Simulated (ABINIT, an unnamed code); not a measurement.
An input for ABINIT 10.8.3.22 (patched build) (CaF2 (Fluorite)):

```
acell 3*1.0 Angstrom
rprim 
  0.000000000000 2.731000000000 2.731000000000
  2.731000000000 0.000000000000 2.731000000000
  2.731000000000 2.731000000000 -0.000000000000
ntypat 2
znucl 20 9
natom 3
typat 1 2 2
xred 
  0.000000000000 0.000000000000 0.000000000000
  0.250000000000 0.250000000000 0.250000000000
  0.750000000000 0.750000000000 0.750000000000
pp_dirpath "pseudos"
pseudos "Ca.upf, F.upf"
ecut 36
ngkpt 6 6 6
nshiftk 1
shiftk 0.11 0.21 0.31
kptopt 3
chksymbreak 0
iscf -2
irdden 1
istwfk *1
nband 27
nbdbuf 4
tolwfr 1e-09
nstep 60
prtvol 0
indata_prefix "in"
outdata_prefix "out"
tmpdata_prefix "tmp"
```

```sh
abinit run.abi > log
```

How long will it take on 1 MPI rank of Arm Neoverse V1, shared host, and how much memory?

It took 3.7 min; on shared hardware allow 1.9 min to 7.5 min. Peak host memory was 0.31 GiB.

[Paths, hosts, dates, memory and timing lines, banners, echoed tables and standing remarks are left out of the program output.]

[Logs are printed without paths, hosts, clocks, repeated set-up lines and the standing remarks that a program may print on its own settings, such as how far it seeks lower states.]

[Runs of the session that timed out or met a known fault of the program may be left out.]

[Hosts, paths, dates, database ids (printed as entryN), source tags and the programs' standing remarks are cut or masked in the printed files.]

[G0W0 gaps are taken among the corrected bands and points alone; a level outside them can change the order at an edge.]

[Where the unnamed code stands beside ABINIT at settings called matched, ABINIT's density can come from a denser mesh and the files from another edition; pairs whose starting gaps differed by over 0.03 eV were left out, so agreement reads better than it is.]
